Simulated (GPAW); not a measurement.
An input for GPAW 26.7.0 (LiBr (Fm-3m)):

```python
import json
import numpy as np
from gpaw.mpi import world
from gpaw.response.g0w0 import G0W0

gw = G0W0('full.gpw',
    filename='gw',
    kpts=[0],
    bands=(2, 6),
    ecut=75,
    nbands=61,
    integrate_gamma='WS',
    ppa=True,
    xc='rALDA',
    fxc_mode='GWG')
gw.calculate()
res = {mode: {k: v for k, v in r.items() if k != 'sigma_eskwn'}
       for mode, r in gw.all_results.items()}

if world.rank == 0:
    with open('result.json', 'w') as f:
        json.dump(res, f, default=lambda x: x.tolist())
```

```sh
mpirun -n 4 gpaw python run.py
```

The stored states that it reads are on a 4×4×4 mesh. It takes space group Fm-3m (No. 225, cubic). The conventional cell has a = 5.501 Å, b = 5.501 Å, c = 5.501 Å, α = 90.00°, β = 90.00°, γ = 90.00°. Nearest to Li lie 6 Br at 2.75 Å. Nearest to Br lie 6 Li at 2.75 Å. Farther neighbours and most contacts between anions are not listed.

**Question.** How long will it take on 4 MPI ranks of Arm Neoverse V2, shared host, and how much memory?

It took 22 s; on shared hardware allow 11 s to 45 s. Peak host memory was 1.7 GiB.

The screening grows as filled bands × empty bands × pairs of k points, times the square of the screening basis for the matrix.

[Paths, hosts, dates, memory and timing lines, banners, echoed tables and standing remarks are left out of the program output.]

[Logs are printed without paths, hosts, clocks, repeated set-up lines and the standing remarks that a program may print on its own settings, such as how far it seeks lower states.]

[Runs of the session that timed out or met a known fault of the program may be left out.]

[Hosts, paths, dates, database ids (printed as entryN), source tags and the programs' standing remarks are cut or masked in the printed files.]
